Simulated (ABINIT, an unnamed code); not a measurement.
# Quasiparticle gap of BaLiF3 (Pm-3m) in ABINIT, part 2 of 3

How does a plane-wave GW calculation on BaLiF3 (Pm-3m) run from the first input to the gap?

ABINIT 10.8.3.22 (patched build); LDA and many-body steps on it, plane waves. Known limits of the many-body steps: not at the basis limit; no spin-orbit coupling; coarse k mesh.

So far. Step 2 (Ground state): The gap is direct, at Γ.

## 3. Bands along the symmetry lines

Level of this step: DFT, LDA, plane waves, norm-conserving pseudopotentials (ABINIT).

Levels along a band path, at the cheap level, show where the edges lie and whether the meshes to come will hold them.

Contents of run.abi:

```
acell 3*1.0 Angstrom
rprim 
  3.988581640000 0.000000000000 0.000000000000
  0.000000000000 3.988581640000 0.000000000000
  0.000000000000 0.000000000000 3.988581640000
ntypat 3
znucl 56 3 9
natom 5
typat 1 2 3 3 3
xred 
  0.000000000000 0.000000000000 0.000000000000
  0.500000000000 0.500000000000 0.500000000000
  0.000000000000 0.500000000000 0.500000000000
  0.500000000000 0.500000000000 0.000000000000
  0.500000000000 0.000000000000 0.500000000000
pp_dirpath "pseudos"
pseudos "Ba.upf, Li.upf, F.upf"
ecut 36
iscf -2
irdden 1
kptopt 0
nkpt 50
kpt 
  0.00000000 0.00000000 0.00000000
  0.00000000 0.06250000 0.00000000
  0.00000000 0.12500000 0.00000000
  0.00000000 0.18750000 0.00000000
  0.00000000 0.25000000 0.00000000
  0.00000000 0.31250000 0.00000000
  0.00000000 0.37500000 0.00000000
  0.00000000 0.43750000 0.00000000
  0.00000000 0.50000000 0.00000000
  0.06250000 0.50000000 0.00000000
  0.12500000 0.50000000 0.00000000
  0.18750000 0.50000000 0.00000000
  0.25000000 0.50000000 0.00000000
  0.31250000 0.50000000 0.00000000
  0.37500000 0.50000000 0.00000000
  0.43750000 0.50000000 0.00000000
  0.50000000 0.50000000 0.00000000
  0.43750000 0.43750000 0.00000000
  0.37500000 0.37500000 0.00000000
  0.31250000 0.31250000 0.00000000
  0.25000000 0.25000000 0.00000000
  0.18750000 0.18750000 0.00000000
  0.12500000 0.12500000 0.00000000
  0.06250000 0.06250000 0.00000000
  0.00000000 0.00000000 0.00000000
  0.06250000 0.06250000 0.06250000
  0.12500000 0.12500000 0.12500000
  0.18750000 0.18750000 0.18750000
  0.25000000 0.25000000 0.25000000
  0.31250000 0.31250000 0.31250000
  0.37500000 0.37500000 0.37500000
  0.43750000 0.43750000 0.43750000
  0.50000000 0.50000000 0.50000000
  0.43750000 0.50000000 0.43750000
  0.37500000 0.50000000 0.37500000
  0.31250000 0.50000000 0.31250000
  0.25000000 0.50000000 0.25000000
  0.18750000 0.50000000 0.18750000
  0.12500000 0.50000000 0.12500000
  0.06250000 0.50000000 0.06250000
  0.00000000 0.50000000 0.00000000
  0.50000000 0.50000000 0.50000000
  0.50000000 0.50000000 0.43750000
  0.50000000 0.50000000 0.37500000
  0.50000000 0.50000000 0.31250000
  0.50000000 0.50000000 0.25000000
  0.50000000 0.50000000 0.18750000
  0.50000000 0.50000000 0.12500000
  0.50000000 0.50000000 0.06250000
  0.50000000 0.50000000 0.00000000
istwfk *1
nband 24
nbdbuf 2
tolwfr 1e-08
nstep 40
prtwf 0
prtvol 0
indata_prefix "in"
outdata_prefix "out"
tmpdata_prefix "tmp"
```

Run with:

```
$ abinit run.abi > log
```

Numbers of over 12 decimals in the logs are rounded to 6 here.

Log:

```text
.Version 10.8.3.22 of ABINIT. v10.8.2 released Aug 2026.

 Symmetries : space group Pm -3 m (#221); Bravais cP (primitive cubic)
[... echo of the input left out ...]
== DATASET  1 ==================================================================
-   mpi_nproc: 1, omp_nthreads: -1 (-1 if OMP is not activated)

--- !DatasetInfo
iteration_state: {dtset: 1, }
dimensions: {natom: 5, nkpt: 50, mband: 24, nsppol: 1, nspinor: 1, nspden: 1, mpw: 4468, }
cutoff_energies: {ecut:  36.0, pawecutdg:  -1.0, }
electrons: {nelect:   3.40000000E+01, charge:   0.00000000E+00, occopt:   1.00000000E+00, tsmear:   1.00000000E-02, }

 Real(R)+Recip(G) space primitive vectors, cartesian coordinates (Bohr,Bohr^-1):
 R(1)=  7.5373269  0.0000000  0.0000000  G(1)=  0.1326730  0.0000000  0.0000000
 R(2)=  0.0000000  7.5373269  0.0000000  G(2)=  0.0000000  0.1326730  0.0000000
 R(3)=  0.0000000  0.0000000  7.5373269  G(3)=  0.0000000  0.0000000  0.1326730
 Unit cell volume ucvol=  4.2820532E+02 bohr^3
 Angles (23,13,12)=  9.00000000E+01  9.00000000E+01  9.00000000E+01 degrees

 getcut: wavevector=  0.0000  0.0000  0.0000  ngfft=  45  45  45
         ecut(hartree)=     36.000   => boxcut(ratio)=   2.16132

--- Pseudopotential description ------------------------------------------------
- Ba Generated using ONCVPSP code by D. R. Hamann
- 56.00000  10.00000  180309                  znucl, zion, pspdat
12 -1012 2 -1 1912                            pspcod,pspxc,lmax,lloc,mmax
     nproj     2     2     2
  pspatm : epsatm=   25.95172157
         --- l  ekb(1:nproj) -->
             0    6.668455    0.685657
             1    5.046948    0.410312
             2    2.551809    0.419281
 pspatm: atomic psp has been read  and splines computed

- Li Generated using ONCVPSP code by D. R. Hamann
-  3.00000   3.00000  180309                  znucl, zion, pspdat
12 -1012 1 -1 1944                            pspcod,pspxc,lmax,lloc,mmax
     nproj     2     2     0
  pspatm : epsatm=    2.61415252
         --- l  ekb(1:nproj) -->
[...]
pspatm: atomic psp has been read  and splines computed

- F Generated using ONCVPSP code by D. R. Hamann
-  9.00000   7.00000  201202                  znucl, zion, pspdat
12 -1012 2 -1 824                             pspcod,pspxc,lmax,lloc,mmax
     nproj     2     2     1
  pspatm : epsatm=    4.94580260
         --- l  ekb(1:nproj) -->
[...]
2   -2.364936
 pspatm: atomic psp has been read  and splines computed

--------------------------------------------------------------------------------

================================================================================
 prteigrs : about to open file out_EIG
 Non-SCF case, kpt    1 (  0.00000  0.00000  0.00000), residuals and eigenvalues=
  6.97E-09  4.18E-09  4.34E-09  2.26E-09  6.75E-09  2.13E-09  2.43E-09  4.51E-09
[...]
Non-SCF case, kpt   49 (  0.50000  0.50000  0.06250), residuals and eigenvalues=
[...]
Non-SCF case, kpt   50 (  0.50000  0.50000  0.00000), residuals and eigenvalues=
[...]
1.5188E-02  4.3135E-02  4.3135E-02  5.7873E-02  5.8835E-02  3.9003E-01
  4.0126E-01  4.6211E-01  4.6211E-01  5.2380E-01  5.4428E-01  5.4428E-01

--- !ResultsGS
iteration_state: {dtset: 1, }
comment   : Summary of ground state results
lattice_vectors:
- [  7.5373269,   0.0000000,   0.0000000, ]
- [  0.0000000,   7.5373269,   0.0000000, ]
- [  0.0000000,   0.0000000,   7.5373269, ]
lattice_lengths: [   7.53733,    7.53733,    7.53733, ]
lattice_angles: [ 90.000,  90.000,  90.000, ] # degrees, (23, 13, 12)
lattice_volume:   4.2820532E+02
convergence: {deltae:  0.000E+00, res2:  0.000E+00, residm:  9.915E-09, diffor:  0.000E+00, }
etotal    :  -1.09416748E+02
entropy   :   0.00000000E+00
fermie    :   6.57595701E-02
cartesian_stress_tensor: null
pressure_GPa: null
xred      :
- [  0.0000E+00,   0.0000E+00,   0.0000E+00, Ba]
- [  5.0000E-01,   5.0000E-01,   5.0000E-01, Li]
- [  0.0000E+00,   5.0000E-01,   5.0000E-01,  F]
- [  5.0000E-01,   5.0000E-01,   0.0000E+00,  F]
- [  5.0000E-01,   0.0000E+00,   5.0000E-01,  F]
cartesian_forces: null
force_length_stats: {min: null, max: null, mean: null, }

 Integrated electronic density in atomic spheres:
 ------------------------------------------------
 Atom  Sphere_radius  Integrated_density
[...]
================================================================================

 ----iterations are completed or convergence reached----

 Mean square residual over all n,k,spin=   48.385E-10; max=  99.150E-10
 reduced coordinates (array xred) for    5 atoms
[...]
0.500000000000      0.500000000000      0.000000000000
       0.500000000000      0.000000000000      0.500000000000

 cartesian coordinates (angstrom) at end:
    1      0.000000     0.000000     0.000000
    2      1.994291     1.994291     1.994291
    3      0.000000     1.994291     1.994291
    4      1.994291     1.994291     0.000000
    5      1.994291     0.000000     1.994291
 length scales=  1.889726125908  1.889726125908  1.889726125908 bohr
              =  1.000000000000  1.000000000000  1.000000000000 angstroms
 prteigrs : about to open file out_EIG
 Eigenvalues (hartree) for nkpt=  50  k points:
 kpt#   1, nband= 24, wtk=  1.00000, kpt=  0.0000  0.0000  0.0000 (reduced coord)
[...]
kpt#   2, nband= 24, wtk=  1.00000, kpt=  0.0000  0.0625  0.0000 (reduced coord)
[...]
kpt#   3, nband= 24, wtk=  1.00000, kpt=  0.0000  0.1250  0.0000 (reduced coord)
[...]
kpt#  49, nband= 24, wtk=  1.00000, kpt=  0.5000  0.5000  0.0625 (reduced coord)
[...]
kpt#  50, nband= 24, wtk=  1.00000, kpt=  0.5000  0.5000  0.0000 (reduced coord)
[...]
-0.02053   -0.00674    0.01381    0.01519    0.01519    0.04314    0.04314    0.05787
   0.05883    0.39003    0.40126    0.46211    0.46211    0.52380    0.54428    0.54428

== END DATASET(S) ==============================================================
================================================================================

 -outvars: echo values of variables after computation  --------
            nband          24
             nkpt          50
          spgroup         221
 [... the other variables as echoed above ...]

 Calculation completed.
```

This step gave:

```
gap                        : 6.550 eV
k of the valence top       : 0, 0, 0
k of the conduction bottom : 0, 0, 0
least direct gap           : 6.550 eV
```

The gap is 6.550 eV, as in the run before at this level.

Electronic bands along the path, in eV, zero at the top of the highest filled band:

```
    point  band 14  band 15  band 16  band 17  band 18  band 19  band 20  band 21
        Γ    -0.84     0.00     0.00     0.00     6.55     6.55     7.90     9.87
  halfway    -0.91    -0.50    -0.18    -0.18     7.25     7.53     9.25    10.07
        X    -0.78    -0.78    -0.47    -0.47     8.01     8.51    10.31    10.76
  halfway    -0.91    -0.75    -0.39    -0.31     8.55     9.61     9.74    10.56
        M    -0.62    -0.62    -0.21    -0.19     8.82     9.13    10.79    10.79
  halfway    -0.82    -0.71    -0.40    -0.04     7.84     8.61     9.45    10.35
        Γ    -0.84     0.00     0.00     0.00     6.55     6.55     7.90     9.87
  halfway    -1.17    -0.50    -0.15    -0.15     8.73     8.73     9.32    10.12
        R    -0.20    -0.15    -0.15    -0.15     7.97     7.97     7.97    12.03
  halfway    -0.50    -0.44    -0.39    -0.33     9.26     9.33     9.34     9.44
        X    -0.78    -0.78    -0.47    -0.47     8.01     8.51    10.31    10.76
jump to R    -0.20    -0.15    -0.15    -0.15     7.97     7.97     7.97    12.03
  halfway    -0.45    -0.45    -0.21    -0.17     8.40     9.05     9.05    10.13
        M    -0.62    -0.62    -0.21    -0.19     8.82     9.13    10.79    10.79
```

## 4. Empty states on the mesh, 2×2×2 mesh, 52 bands

The sums over transitions need many empty states on a uniform mesh; this step solves for them.

Contents of run.abi:

```
acell 3*1.0 Angstrom
rprim 
  3.988581640000 0.000000000000 0.000000000000
  0.000000000000 3.988581640000 0.000000000000
  0.000000000000 0.000000000000 3.988581640000
ntypat 3
znucl 56 3 9
natom 5
typat 1 2 3 3 3
xred 
  0.000000000000 0.000000000000 0.000000000000
  0.500000000000 0.500000000000 0.500000000000
  0.000000000000 0.500000000000 0.500000000000
  0.500000000000 0.500000000000 0.000000000000
  0.500000000000 0.000000000000 0.500000000000
pp_dirpath "pseudos"
pseudos "Ba.upf, Li.upf, F.upf"
ecut 36
ngkpt 2 2 2
nshiftk 1
shiftk 0 0 0
kptopt 1
chksymbreak 0
iscf -2
irdden 1
istwfk *1
nband 52
nbdbuf 4
tolwfr 1e-09
nstep 60
prtvol 0
indata_prefix "in"
outdata_prefix "out"
tmpdata_prefix "tmp"
```

Run with:

```
$ abinit run.abi > log
```

Log:

```text
.Version 10.8.3.22 of ABINIT. v10.8.2 released Aug 2026.

 Symmetries : space group Pm -3 m (#221); Bravais cP (primitive cubic)
[... echo of the input left out ...]
== DATASET  1 ==================================================================
-   mpi_nproc: 1, omp_nthreads: -1 (-1 if OMP is not activated)

--- !DatasetInfo
iteration_state: {dtset: 1, }
dimensions: {natom: 5, nkpt: 4, mband: 52, nsppol: 1, nspinor: 1, nspden: 1, mpw: 4468, }
cutoff_energies: {ecut:  36.0, pawecutdg:  -1.0, }
electrons: {nelect:   3.40000000E+01, charge:   0.00000000E+00, occopt:   1.00000000E+00, tsmear:   1.00000000E-02, }

 Real(R)+Recip(G) space primitive vectors, cartesian coordinates (Bohr,Bohr^-1):
 R(1)=  7.5373269  0.0000000  0.0000000  G(1)=  0.1326730  0.0000000  0.0000000
 R(2)=  0.0000000  7.5373269  0.0000000  G(2)=  0.0000000  0.1326730  0.0000000
 R(3)=  0.0000000  0.0000000  7.5373269  G(3)=  0.0000000  0.0000000  0.1326730
 Unit cell volume ucvol=  4.2820532E+02 bohr^3
 Angles (23,13,12)=  9.00000000E+01  9.00000000E+01  9.00000000E+01 degrees

 getcut: wavevector=  0.0000  0.0000  0.0000  ngfft=  45  45  45
         ecut(hartree)=     36.000   => boxcut(ratio)=   2.16132

--- Pseudopotential description ------------------------------------------------
- Ba Generated using ONCVPSP code by D. R. Hamann
- 56.00000  10.00000  180309                  znucl, zion, pspdat
12 -1012 2 -1 1912                            pspcod,pspxc,lmax,lloc,mmax
     nproj     2     2     2
  pspatm : epsatm=   25.95172157
         --- l  ekb(1:nproj) -->
             0    6.668455    0.685657
             1    5.046948    0.410312
             2    2.551809    0.419281
 pspatm: atomic psp has been read  and splines computed

- Li Generated using ONCVPSP code by D. R. Hamann
-  3.00000   3.00000  180309                  znucl, zion, pspdat
12 -1012 1 -1 1944                            pspcod,pspxc,lmax,lloc,mmax
     nproj     2     2     0
  pspatm : epsatm=    2.61415252
         --- l  ekb(1:nproj) -->
[...]
pspatm: atomic psp has been read  and splines computed

- F Generated using ONCVPSP code by D. R. Hamann
-  9.00000   7.00000  201202                  znucl, zion, pspdat
12 -1012 2 -1 824                             pspcod,pspxc,lmax,lloc,mmax
     nproj     2     2     1
  pspatm : epsatm=    4.94580260
         --- l  ekb(1:nproj) -->
[...]
2   -2.364936
 pspatm: atomic psp has been read  and splines computed

--------------------------------------------------------------------------------

================================================================================
 prteigrs : about to open file out_EIG
 Non-SCF case, kpt    1 (  0.00000  0.00000  0.00000), residuals and eigenvalues=
  1.82E-10  7.56E-10  6.01E-10  1.69E-10  6.41E-10  6.98E-11  2.36E-10  5.28E-10
  1.51E-10  2.49E-10  4.94E-10  6.86E-11  1.45E-10  6.91E-10  8.50E-11  1.11E-10
  2.49E-10  5.38E-11  6.48E-11  1.52E-10  9.59E-11  4.69E-10  5.30E-10  1.16E-10
[...]
3.65E-10  2.59E-08  4.75E-10  5.61E-10
 -1.3880E+00 -7.9605E-01 -6.3903E-01 -6.2414E-01 -6.2414E-01 -2.4284E-01
 -2.4284E-01 -2.4284E-01 -4.2122E-03 -4.2122E-03 -4.2122E-03  3.4891E-02
  3.4891E-02  3.4891E-02  6.5760E-02  6.5760E-02  6.5760E-02  3.0648E-01
[...]
9.4439E-01  9.9102E-01  9.9102E-01  1.0903E+00  1.0903E+00  1.0903E+00
  1.2111E+00  1.2111E+00  1.3053E+00  1.3452E+00  1.3452E+00  1.3452E+00
  1.3654E+00  1.3654E+00  1.4119E+00  1.4119E+00
 prteigrs : prtvol=0 or 1, do not print more k-points.

--- !ResultsGS
iteration_state: {dtset: 1, }
comment   : Summary of ground state results
lattice_vectors:
- [  7.5373269,   0.0000000,   0.0000000, ]
- [  0.0000000,   7.5373269,   0.0000000, ]
- [  0.0000000,   0.0000000,   7.5373269, ]
lattice_lengths: [   7.53733,    7.53733,    7.53733, ]
lattice_angles: [ 90.000,  90.000,  90.000, ] # degrees, (23, 13, 12)
lattice_volume:   4.2820532E+02
convergence: {deltae:  0.000E+00, res2:  0.000E+00, residm:  9.880E-10, diffor:  0.000E+00, }
etotal    :  -1.09416748E+02
entropy   :   0.00000000E+00
fermie    :   6.57595701E-02
cartesian_stress_tensor: null
pressure_GPa: null
xred      :
- [  0.0000E+00,   0.0000E+00,   0.0000E+00, Ba]
- [  5.0000E-01,   5.0000E-01,   5.0000E-01, Li]
- [  0.0000E+00,   5.0000E-01,   5.0000E-01,  F]
- [  5.0000E-01,   5.0000E-01,   0.0000E+00,  F]
- [  5.0000E-01,   0.0000E+00,   5.0000E-01,  F]
cartesian_forces: null
force_length_stats: {min: null, max: null, mean: null, }

 Integrated electronic density in atomic spheres:
 ------------------------------------------------
 Atom  Sphere_radius  Integrated_density
[...]
================================================================================

 ----iterations are completed or convergence reached----

 Mean square residual over all n,k,spin=   40.011E-11; max=  98.795E-11
 reduced coordinates (array xred) for    5 atoms
[...]
0.500000000000      0.500000000000      0.000000000000
       0.500000000000      0.000000000000      0.500000000000

 cartesian coordinates (angstrom) at end:
    1      0.000000     0.000000     0.000000
[...]
5      1.994291     0.000000     1.994291
 length scales=  1.889726125908  1.889726125908  1.889726125908 bohr
              =  1.000000000000  1.000000000000  1.000000000000 angstroms
 prteigrs : about to open file out_EIG
 Eigenvalues (hartree) for nkpt=   4  k points:
 kpt#   1, nband= 52, wtk=  0.12500, kpt=  0.0000  0.0000  0.0000 (reduced coord)
[...]
0.84660    0.86703    0.94439    0.94439    0.94439    0.99102    0.99102    1.09032
   1.09032    1.09032    1.21110    1.21110    1.30526    1.34520    1.34520    1.34520
   1.36537    1.36537    1.41185    1.41185
 prteigrs : prtvol=0 or 1, do not print more k-points.

== END DATASET(S) ==============================================================
================================================================================

 -outvars: echo values of variables after computation  --------
            nband          52
             nkpt           4
          spgroup         221
 [... the other variables as echoed above ...]

 Calculation completed.
```

This step gave:

```
gap                                                           : 6.550 eV
k of the valence top                                          : 0, 0, 0
k of the conduction bottom                                    : 0, 0, 0
least direct gap                                              : 6.550 eV
k points computed                                             : 4
lowest point of the top converged band, above the valence top : 32.36 eV
```

On this mesh the gap is 6.550 eV.

## 5. Screening, 2×2×2 mesh, 48 bands, screening to 98 eV

The RPA dielectric matrix is built and inverted for each q.

This step: RPA screening on LDA, plane waves, norm-conserving pseudopotentials.

run.abi, as its differences from that of step 4:

```diff
@@ -23,10 +23,11 @@
 chksymbreak 0
-iscf -2
-irdden 1
 istwfk *1
-nband 52
-nbdbuf 4
-tolwfr 1e-09
-nstep 60
-prtvol 0
+occopt 1
+irdwfk 1
+optdriver 3
+nband 48
+ecuteps 3.6
+inclvkb 2
+awtr 1
+symchi 1
 indata_prefix "in"
```

Run with:

```
$ abinit run.abi > log
```

Log:

```text
.Version 10.8.3.22 of ABINIT. v10.8.2 released Aug 2026.

 Symmetries : space group Pm -3 m (#221); Bravais cP (primitive cubic)
[... echo of the input left out ...]
== DATASET  1 ==================================================================
-   mpi_nproc: 1, omp_nthreads: -1 (-1 if OMP is not activated)

--- !DatasetInfo
iteration_state: {dtset: 1, }
dimensions: {natom: 5, nkpt: 4, mband: 48, nsppol: 1, nspinor: 1, nspden: 1, mpw: 4468, }
cutoff_energies: {ecut:  36.0, pawecutdg:  -1.0, }
electrons: {nelect:   3.40000000E+01, charge:   0.00000000E+00, occopt:   1.00000000E+00, tsmear:   1.00000000E-02, }

 SCREENING: Calculation of the susceptibility and dielectric matrices

 Based on a program developped by R.W. Godby, V. Olevano, G. Onida, and L. Reining.
 Incorporated in ABINIT by V. Olevano, G.-M. Rignanese, and M. Torrent.
.Using double precision arithmetic ; gwpc =  8

[... cell and pseudopotentials left out ...]
--------------------------------------------------------------------------------

 ==== K-mesh for the wavefunctions ====
 Number of points in the irreducible wedge :     4
[... list of points left out ...]
 Together with 48 symmetry operations and time-reversal symmetry
 yields     8 points in the full Brillouin Zone.

 ==== Q-mesh for the screening function ====
 Number of points in the irreducible wedge :     4
[... list of points left out ...]
 Together with 48 symmetry operations and time-reversal symmetry
 yields     8 points in the full Brillouin Zone.

 setmesh: FFT mesh size selected  =    27x   27x   27
          total number of points  =        19683

 vcoul_init : cutoff-mode = AUXILIARY_FUNCTION
 q-points for optical limit:   1
     1)      0.000010    0.000020    0.000030

- screening: taking advantage of time-reversal symmetry
- Maximum band index for partially occupied states nbvw = 17
- Remaining bands to be divided among processors   nbcw = 31
- Number of bands treated by each node ~31

 Number of electrons calculated from density =   34.0000; Expected =   34.0000
 average of density, n =  0.079401
 r_s =    1.4433
 omega_plasma =   27.1812 [eV]

 calculating chi0 at frequencies [eV] :
  1    0.000000E+00    0.000000E+00
  2    0.000000E+00    2.718123E+01

--------------------------------------------------------------------------------
  q-point number  1        q = ( 0.000000, 0.000000, 0.000000) [r.l.u.]
--------------------------------------------------------------------------------
[... chi0 elements left out ...]
 For q-point:  0.000010 0.000020 0.000030
  dielectric constant =   2.6690
  dielectric constant without local fields =   2.8593

  Average fulfillment of the sum rule on Im[epsilon] for q-point    1 :     32.13  [%]
[... wings left out ...]
  q-point number  2        q = ( 0.500000, 0.000000, 0.000000) [r.l.u.]
--------------------------------------------------------------------------------
[... chi0 elements left out ...]
  Average fulfillment of the sum rule on Im[epsilon] for q-point    2 :     42.74  [%]

 [... 2 further q-points ...]
```

This step gave:

```yaml
eps_infinity_with_local_fields_on_this_mesh_along_the_program_s_q_direction: 2.669
the_same_without_local_fields: 2.859
plasma_frequency: 27.18 eV
plane_waves_in_the_screening_matrix: 147
```

Local fields lower ε∞ by 7 %. On a Γ-centred mesh this coarse the value itself is usually too large, while a short band sum pulls it down.

[end of part 2 of 3]

[Paths, hosts, dates, memory and timing lines, banners, echoed tables and standing remarks are left out of the program output.]

[Logs are printed without paths, hosts, clocks, repeated set-up lines and the standing remarks that a program may print on its own settings, such as how far it seeks lower states.]

[Runs of the session that timed out or met a known fault of the program may be left out.]

[Hosts, paths, dates, database ids (printed as entryN), source tags and the programs' standing remarks are cut or masked in the printed files.]

[G0W0 gaps are taken among the corrected bands and points alone; a level outside them can change the order at an edge.]

[Where the unnamed code stands beside ABINIT at settings called matched, ABINIT's density can come from a denser mesh and the files from another edition; pairs whose starting gaps differed by over 0.03 eV were left out, so agreement reads better than it is.]
